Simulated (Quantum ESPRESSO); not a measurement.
## InP: electronic free energy of the static lattice less the lowest against volume, fitted and tested on a withheld row

The database entry behind the starting cell differs from later determinations by our own check (0.1 to 0.3 % short, probably kX units), so it need not match the best structure at ambient conditions.

System: InP, 1 In and 1 P in the cell, space group F-43m. From the study “InP (F-43m): pressure coefficients of the zone-centre modes”.

Method: DFT LDA, scalar-relativistic, plane waves, PseudoDojo norm-conserving pseudopotentials (Quantum ESPRESSO 7.5). Settings shared by all rows: cutoff 77 Ry, 8×8×8 k-mesh, fixed occupations, SCF threshold 1.00e-12 Ry.

Each row is one run; the cell is scaled evenly and the fractional positions agree within 0.0002.

Computed values, one withheld (times on 4 MPI ranks of Arm Neoverse V1, shared host):

```
volume (Å³/atom)  electronic free energy of the static lattice less the lowest (meV/atom)  time
          20.516                                                                    219.5  16 s
          21.089                                                                    155.2  16 s
           21.75                                                                     97.7  15 s
          22.528                                                                     49.4  16 s
          23.473                                                                        ?  16 s
          24.677                                                                      0.0  15 s
          26.349                                                                     22.2  17 s
```

**Question.** What electronic free energy of the static lattice less the lowest should the row at volume = 23.473 Å³/atom hold? Fit a suitable law to the other rows.

**Law.** Energy against volume follows the Birch–Murnaghan form, which is a polynomial in the Eulerian strain: third order, a cubic in t = (V/22.528)^(−2/3) − 1. In symbols, E = c0 + c1 t + c2 t² + c3 t³, with electronic free energy of the static lattice less the lowest in meV/atom.

**Fit.** Least squares on 6 rows gives c0 = 49.418, c1 = 1686.77, c2 = 14613.3 and c3 = 3759.29.

```
volume (Å³/atom)          t  computed     fit  computed − fit
          20.516   0.064355     219.5  219.50            0.00
          21.089   0.044988     155.2  155.22           -0.02
           21.75   0.023707      97.7   97.67            0.03
          22.528          0      49.4   49.42           -0.02
          24.677  -0.058934       0.0    0.00            0.00
          26.349  -0.099178      22.2   22.20            0.00
```

The slope vanishes at t = -0.05906, so the minimum lies at V = 22.528 × (1 + t)^(−3/2) = 24.68 Å³/atom. There B = V d²E/dV² = (4/9)(1 + t)² (d²E/dt²) / V = 71.3 GPa.

**Prediction.** At volume = 23.473 Å³/atom, t = -0.027023, so the law predicts 14.43 meV/atom. The computed value is 14.4 meV/atom, within one unit of its last digit of the prediction. The row lies between fitted rows, so this is an interpolation. The miss is of the size of the rounding of the printed values.

[Host names and launcher messages were left out of these logs when they were recorded.]

[Logs are printed without paths, hosts, clocks, repeated set-up lines and the standing remarks that a program may print on its own settings, such as how far it seeks lower states.]

[Hosts, paths, dates, database ids (printed as entryN), source tags and the programs' standing remarks are cut or masked in the printed files.]
